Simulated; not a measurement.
# Se_O in Al2O3 (R-3c): charge-transition levels and formation energies

Aim: at which Fermi levels does Se_O in Al2O3 (R-3c) change its charge? The model is a cell of 80 host atoms with 1 O taken out and 1 Se put in.

Program: an electronic-structure code. Level of theory: place-levels on PBEsol runs: charge-transition levels and formation energies with image-charge correction and potential alignment at the atomic sites; PAW set soft_1. Results are calculated unless marked as measured.

The experiments to compare with:

“Multi-petahertz electron interference in Cr:Al2O3 solid-state material” (2018, pmc:5906618) quotes from earlier work for Al2O3, alpha (corundum) (high-purity reference sample): band gap (optical band gap of host from absorption) 8.7 eV [literature value quoted for a high-purity sample; optical absorption edge, temperature …].

**1. The structure**

The cell holds 80 atoms: 32 Al, 47 O and 1 Se. Its edges and angles: a = 10.278 Å, b = 10.278 Å, c = 10.278 Å, α = 55.3°, β = 55.3°, γ = 55.3°. It derives from Al2O3 (space group R-3c). Nearest the centre at fractional (0.625, 0.278, 0.472): Se49 at 0.00 Å, Al2 at 1.86 Å, Al41 at 1.86 Å, Al53 at 1.97 Å, Al54 at 1.97 Å, O16 at 2.53 Å, O80 at 2.53 Å, O58 at 2.62 Å.

Known beforehand: the electronic dielectric constant, (3.29, 3.29, 3.26), and the static one, (9.66, 9.66, 11.75), from a response run on this crystal (DFPT, PBEsol) at that run's own cell.

The cell's shortest repeat is 9.5 Å.

**2. What was run first**

A transition level is the Fermi level at which two charge states cost the same, so each charge needs its own total energy, at its own relaxed structure.

Random displacements of about 0.05 Å break the site symmetry at the start, so that the relaxation can reach a distorted minimum if there is one. Forces are taken at one point at (¼, ¼, ¼). The cell holds 1 electron more than the neutral one, with a uniform background that keeps it neutral on the whole. The electron count is odd, so at least one spin is unpaired; this run locks the moment at 1 μB.

The sampling was tested on the host first: at the k-points planned (1x1x1 shifted 0.25 0.25 0.25) its energy lies 0.004 eV an atom from the dense-mesh value, under the bound of 0.02 eV set for this test; that bounds the host's error, not the defect's.

One of the inputs; charge, spin and start change from state to state.

qm1_M1.relax/input.yaml reads:

```yaml
crystal:
  lattice:
    - [4.77330533, 2.75586912, 8.67524507]
    - [-4.77330533, 2.75586912, 8.67524507]
    - [0.0, -5.51173823, 8.67524507]
  atoms:
    - { symbol: Al, position: [0.3239766, 0.3239766, 0.3239766] }
    - { symbol: Al, position: [0.4260234, 0.4260234, 0.4260234] }
[... 8 atom lines left out ...]
    - { symbol: Al, position: [0.3239766, 0.3239766, 0.8239766] }
[... 4 atom lines left out ...]
    - { symbol: O, position: [0.47208415, 0.125, 0.77791585] }
[... 1 atom line left out ...]
    - { symbol: O, position: [0.375, 0.22208415, 0.52791585] }
[... 1 atom line left out ...]
    - { symbol: O, position: [0.27791585, 0.47208415, 0.625] }
[... 5 atom lines left out ...]
    - { symbol: O, position: [0.47208415, 0.625, 0.27791585] }
[... 14 atom lines left out ...]
    - { symbol: Al, position: [0.8239766, 0.3239766, 0.3239766] }
[... 3 atom lines left out ...]
    - { symbol: O, position: [0.72208415, 0.02791585, 0.375] }
    - { symbol: O, position: [0.97208415, 0.125, 0.27791585] }
    - { symbol: O, position: [0.52791585, 0.375, 0.22208415] }
[... 1 atom line left out ...]
    - { symbol: Se, position: [0.625, 0.27791585, 0.47208415] }
    - { symbol: O, position: [0.77791585, 0.47208415, 0.125] }
[... 2 atom lines left out ...]
    - { symbol: Al, position: [0.5739766, 0.0739766, 0.5739766] }
    - { symbol: Al, position: [0.6760234, 0.1760234, 0.6760234] }
[... 2 atom lines left out ...]
    - { symbol: O, position: [0.52791585, 0.375, 0.72208415] }
    - { symbol: O, position: [0.875, 0.22208415, 0.52791585] }
[... 3 atom lines left out ...]
    - { symbol: Al, position: [0.9260234, 0.9260234, 0.4260234] }
[... 2 atom lines left out ...]
    - { symbol: O, position: [0.72208415, 0.52791585, 0.375] }
[... 7 atom lines left out ...]
    - { symbol: Al, position: [0.5739766, 0.5739766, 0.5739766] }
[... 6 atom lines left out ...]
    - { symbol: O, position: [0.77791585, 0.97208415, 0.625] }
  host:
    repeats: [2, 2, 2]
    atoms:
      - { symbol: Al, position: [0.6479532, 0.6479532, 0.6479532] }
      - { symbol: Al, position: [0.8520468, 0.8520468, 0.8520468] }
      # ... 8 more atoms of the perfect host
total_charge: -1
basis:
  ecutwfc: 420
  xc_grid: 2
hamiltonian:
  xc: pbesol
  pseudopotentials: { kind: paw, paw: { folder: soft_1 }, xc_functional: pbe }
kpoints:
  mp_grid: { grid: [1, 1, 1], shift: [0.25, 0.25, 0.25] }
magnetization:
  spin_polarized: true
  initial_magnetization: 1
  spin_locking: { lock_magnetization: hard }
scf:
  occupations: { method: fixed }
  max_iter: 60
output:
  forces: true
  charged_corrections:
    epsilon: [3.29, 3.29, 3.26]
    static_epsilon: [9.66, 9.66, 11.75]
    defect_position: [0.625, 0.277916, 0.472084]
relax:
  f_tol: 0.02
  max_steps: 80
  random_displacement: { amplitude: 0.05, seed: 6896 }
checkpoint:
  write: "../qm1_M1.relax.run"
  compress: false
  write_wavefunctions: true
  write_every: 100000
```

Launch:

```
dft run input.yaml --threads 4 --pin off --max-ram 7536MiB --backend cpu --events-out ev --progress --plain --runs-dir out
```

Defect states can disperse in a cell of this size, so the energy is taken again at a 2×2×2 shifted mesh, on the relaxed structure.

The run of this state that the levels use, under PBEsol:

qm1_M1.point/input.yaml reads:

```yaml
crystal:
  checkpoint: "../qm1_M1.relax.run"
  host: checkpoint
total_charge: -1
basis:
  ecutwfc: 420
  xc_grid: 2
hamiltonian:
  xc: pbesol
  pseudopotentials: { kind: paw, paw: { folder: soft_1 }, xc_functional: pbe }
kpoints:
  mp_grid: { grid: [2, 2, 2], shift: [0.5, 0.5, 0.5] }
magnetization:
  spin_polarized: true
  initial_magnetization: 1
  spin_locking: { lock_magnetization: hard }
scf:
  occupations: { method: fermi_dirac, width: 0.01 }
  max_iter: 60
output:
  forces: true
  eigenvalues: true
  charged_corrections:
    epsilon: [3.29, 3.29, 3.26]
    static_epsilon: [9.66, 9.66, 11.75]
    defect_position: [0.625, 0.277916, 0.472084]
  eigenstates: { localisation: true }
  populations: true
  efg: {}
  band_densities: [{ bands: [v1, v1] }, { bands: [c1, c1] }]
  write_density: true
  write_potential: true
  volumetric_format: npy
checkpoint:
  read: "../qm1_M1.relax.run"
  write: "../qm1_M1.point.run"
  compress: false
  write_wavefunctions: false
  write_every: 100000
```

Relaxations under PBEsol at one point at (¼, ¼, ¼); times on 4 threads of Arm Neoverse V1, shared host:

```tsv
charge	moment (μB)	occupations	outcome	steps	largest displacement against the far atoms (Å)	time
−1	1	fixed	converged	6	0.37	99 s
0	0	fixed	converged	6	0.37	53 s
+1	1	fixed	converged	8	0.42	2.5 min
```

Single points under PBEsol at a 2×2×2 shifted mesh; times on 4 threads of Arm Neoverse V1, shared host:

```tsv
charge	moment (μB)	occupations	outcome	time
−1	1	fermi-dirac	converged	2.7 min
0	0	fermi-dirac	converged	71 s
+1	1	fermi-dirac	converged	2.4 min
```

Distances (Å) from Se49 to the nearest atoms after relaxation with PBEsol:

```tsv
charge	moment (μB)	1.	2.	3.	4.	5.	6.
−1	1	Al 2.15	Al 2.15	Al 2.25	Al 2.25	O 2.73	O 2.73
0	0	Al 2.15	Al 2.15	Al 2.25	Al 2.25	O 2.73	O 2.73
+1	1	Al 2.17	Al 2.17	Al 2.32	Al 2.32	O 2.68	O 2.68
```

**3. Placing the levels, PBEsol**

A charged cell interacts with its images and the background, and its potential has another zero than the host's. place-levels removes the first by a point-charge model, screened by the static dielectric constant since the ions have relaxed around the charge, and the second by comparing potentials at atoms far from the defect.

The host is a run of the defect-free crystal in the same cutoffs, grids and k-points, so that basis and sampling errors cancel in part in the differences. The host is run in a cell of 10 atoms on a matching mesh. Its band edges are searched through the zone by a band path, so the gap is smaller than, or equal to, that on the mesh. Chemical potentials are energies per atom of O (O2 molecule) and Se (trigonal (grey) selenium), run with the same functional and cutoff.

levels.point.yaml reads:

```yaml
host:
  run: host.point.run
states: [qm1_M1.point.run, q0.point.run, qp1_M1.point.run]
geometry_from:
  qm1_M1.point.run: qm1_M1.relax.run
  q0.point.run: q0.relax.run
  qp1_M1.point.run: qp1_M1.relax.run
  host.point.run: host.relax.run
chemical_potentials:
  O:
    energy: -558.291301
    dataset: <sha256 of the dataset>
  Se:
    energy: -5424.216155
    dataset: "<sha256 of the dataset>"
epsilon: [3.29, 3.29, 3.26]
static_epsilon: [9.66, 9.66, 11.75]
vertical:
  - { from: qm1_M1.point.run, to: qm1_M1.point_neutral.run }
  - { from: qp1_M1.point.run, to: qp1_M1.point_neutral.run }
```

Launch:

```
dft place-levels levels.point.yaml -- --threads 4 --pin off --max-ram 7536MiB
```

Numbers of over 12 decimals in the logs are rounded to 6 here.

The program printed:

```text
[... repeated set-up lines and file paths are left out, and long positions are rounded to six places ...]
(+1/0) 1.448 eV above the valence edge, 4.590 eV under the conduction edge
(0/-1) 6.061 eV above the valence edge (+7.209 eV without the band-filling correction), in the conduction band
formation energy of charge +1: +7.582 eV with the Fermi level at the valence edge
formation energy of charge 0: +9.031 eV with the Fermi level at the valence edge
formation energy of charge -1: +15.092 eV with the Fermi level at the valence edge
vertical -1 to 0: no energy, since no alignment is typed
  the change from vertical[0].from (qm1_M1.point.run) to vertical[0].to (qm1_M1.point_neutral.run): by its potential at epsilon [3.29, 3.29, 3.26] it is spread over the cell along a vector, with an rms radius of about 6.3 Å (3.3 3.8 3.8 Å across the planes of [...]
vertical +1 to 0: no energy, since no alignment is typed
  the change from vertical[1].from (qp1_M1.point.run) to vertical[1].to (qp1_M1.point_neutral.run): by its potential at epsilon [3.29, 3.29, 3.26] it stands at 0.624 0.298 0.452, with an rms radius of about 1.6 Å (0.8 0.9 1.0 Å across the planes of the cell's [...]
  edges by pbesol, gap 6.038 eV; the host is sampled to repeats of 19.09 Å
  the defect's cells are sampled to repeats of 19.09 Å, like sampling
  charge +1: -48697.0110 eV with its correction of +0.492 eV, at epsilon [9.66, 9.66, 11.75], aligned at sites: +0.2637 eV, mean over 29 atomic sites at or beyond 4.77 Å from the defect at [0.6250, 0.2779, 0.4721], with +0.000000 for the charge's moments and [...]
  charge 0: +0.000 eV for its dipole among its images, +0.000 omitted
  charge -1: -48673.3436 eV with its correction of -0.147 eV, at epsilon [9.66, 9.66, 11.75], aligned at sites: +0.3761 eV, mean over 29 atomic sites at or beyond 4.77 Å from the defect at [0.6250, 0.2779, 0.4721], with +0.000000 for the charge's moments and [...]
  of states[0] (qm1_M1.point.run): it parts from the run at its places by a charge that spreads by about 3.8 Å along one vector (1.4 Å or more is wide), by its potential at epsilon [3.29, 3.29, 3.26], taken for that of held ions (one typed too small widens [...]
  of vertical[0].from (qm1_M1.point.run): its displacements don't fall off away from the defect: farther atoms stand 0.016 Å off the host's places. [...]
  of vertical[0].to (qm1_M1.point_neutral.run): its displacements don't fall off away from the defect: farther atoms stand 0.016 Å off the host's places. [...]
```

The job ended after 0.43 s (4 threads of Arm Neoverse V1, shared host).

Levels between the charges placed, in eV above the valence top:

```tsv
	gap (eV)	(+1/0)	(0/−1)
PBEsol	6.04	1.45	6.06
```

Corrections by state:

```tsv
charge	moment (μB)	image terms and alignment (eV)	band filling (eV)	ε used	over the lowest of its charge, as the program ranks them, band filling apart (eV)
+1	1.0	0.492	-	principal values (9.66, 9.66, 11.75)	0.000
0	0.0	0.000	-	-	0.000
−1	1.0	-0.147	-1.147	principal values (9.66, 9.66, 11.75)	0.000
```

The charged structures listed were also run neutral, and place-levels reads from each pair, by the potential or the spins, how wide the charge is by which they differ; that can be the carrier of either run.

```tsv
charge	rms radius (Å)	spread where it is widest against the cell (Å)	wide from (Å)	reading
+1	1.6	0.96	1.36	narrow
−1	6.3	3.81	1.36	wide
```

The neutral runs of these pairs need not share the spin of the lowest neutral state, and very wide values only mean spread over the cell.

From the program's caveats on the states, each cut to its opening words:

- charge −1 (1 μB): it parts from the run at its places by a charge that spreads by about 3.8 Å along one vector (1.4 Å or more is wide), by its potential at epsilon [3.29, 3.29, [...]
- charge −1 (1 μB): a band-filling correction moves a carrier to the host's band edge, which changes its energy by -1.147 eV
- charge −1 (1 μB): its displacements don't fall off away from the defect: farther atoms stand 0.016 Å off the host's places
- charge −1 (1 μB): its moments are held at its close (magnetization.spin_locking), by a field of 0.426 eV a Bohr magneton, and its energy and levels are of the state that this [...]

Chemical potentials of the elements' reference phases, run alike. Formation energy by charge state (elemental references; gap 6.04 eV):

```tsv
charge	at valence top (eV)	at conduction bottom (eV)	correction included (eV)
+1	7.58	13.62	0.49
0	9.03	9.03	0.00
−1	15.09	9.05	-1.29
```

```csv
Fermi level (eV),lowest formation energy (eV)
0.00,7.58
0.55,8.13
1.10,8.68
1.65,9.03
2.19,9.03
2.74,9.03
3.30,9.03
3.84,9.03
4.39,9.03
4.94,9.03
5.49,9.03
6.04,9.03
```

**4. Effect of the sampling**

The relaxations' own energies give the levels at their sampling, for comparison.

levels.relax_mesh.yaml reads:

```yaml
host:
  run: host.relax.run
states: [qm1_M1.relax.run, q0.relax.run, qp1_M1.relax.run]
chemical_potentials:
  O:
    energy: -558.291301
    dataset: <sha256 of the dataset>
  Se:
    energy: -5424.216155
    dataset: "<sha256 of the dataset>"
```

Launch:

```
dft place-levels levels.relax_mesh.yaml -- --threads 4 --pin off --max-ram 7536MiB
```

The program printed:

```text
(+1/0) 1.453 eV above the valence edge, 4.583 eV under the conduction edge
[...]
formation energy of charge +1: +7.595 eV with the Fermi level at the valence edge
formation energy of charge 0: +9.048 eV with the Fermi level at the valence edge
formation energy of charge -1: +15.111 eV with the Fermi level at the valence edge
  edges by pbesol, gap 6.036 eV; the host is sampled to repeats of 9.55 Å
[... the lines on each state left out ...]
```

The job ended after 0.14 s (4 threads).

Levels between neighbouring charges, in eV above the valence top:

```tsv
	gap (eV)	(+1/0)	(0/−1)
one point at (¼, ¼, ¼)	6.04	1.45	6.06
a 2×2×2 shifted mesh	6.04	1.45	6.06
```

Going from one point at (¼, ¼, ¼) to a 2×2×2 shifted mesh moves the levels that carry no band-filling term by up to 0.01 eV and formation energies against the elements by up to 0.02 eV; band-filling terms, which differ between samplings, are in these energies.

**5. What came out**

```json
{
  "gap of the host": "6.04 eV (PBEsol)",
  "level (plus 1/0)": "1.45 eV above the valence top",
  "level (0/minus 1)": "6.06 eV above the valence top, past the conduction bottom (7.21 eV above the valence top without the band-filling term)",
  "lowest of the charges placed, just above the valence top (0.02 eV)": "+1",
  "lowest of the charges placed, just below the conduction bottom (0.02 eV)": "0",
  "lowest formation energy at mid-gap of the charges run, elemental references": "9.03 eV"
}
```

**Reading.** Of the charges placed (−1, 0 and +1), the lowest changes at 1.45 eV (+1/0) above the valence top, in a gap of 6.04 eV. Charges above +1 were not placed, so these runs say nothing of levels that involve them. States placed: +1 at 1 μB; 0 at 0 μB; −1 at 1 μB. Other spin states or structures, where not listed, weren't placed. The program finds carriers beyond a band edge of the host and adds a band-filling term at charge −1 (-1.15 eV); steps to such a charge show no bound level, and a defect level inside a band would be read the same way. Se is taken at its element; compounds, which aren't counted here, bound the chemical potentials and would shift these formation energies. Going from one point at (¼, ¼, ¼) to a 2×2×2 shifted mesh moves the levels that carry no band-filling term by up to 0.01 eV and formation energies against the elements by up to 0.02 eV; band-filling terms, which differ between samplings, are in these energies. Limits: PBEsol makes the gap too small and tends to spread out bound carriers; where a gas molecule sets a chemical potential or the host's formation energy, its binding is uncorrected.

Computed beside measured:

| quantity | measured | PBEsol |
| --- | --- | --- |
| band gap (least gap of the host; the measured gap is an optical one, which needn't be the least gap) (eV) | 8.7 | 6.04 (-2.66 eV) |

Measured values from pmc:5906618 (2018).

**Verdict.** The band gap is off by -2.66 eV: a clear miss. Local and semilocal functionals usually give gaps below the measured ones. An optical gap can lie under the band gap by the exciton's binding. Zero-point and thermal motion shift the measured gap.

[Logs are printed without paths, hosts, clocks, repeated set-up lines and the standing remarks that a program may print on its own settings, such as how far it seeks lower states.]

[Hosts, paths, dates, database ids (printed as entryN), source tags and the programs' standing remarks are cut or masked in the printed files.]

[Where a table of states has a column of steps, it counts the stored structures, which are thinned; the runs took as many ionic steps or more.]

[A defect's name tells the site on which it was built; relaxed atoms can leave that site.]

[For some hosts the program warned that the k-mesh of the response run may be too coarse for force constants and the static dielectric constant; such warnings are not shown here.]
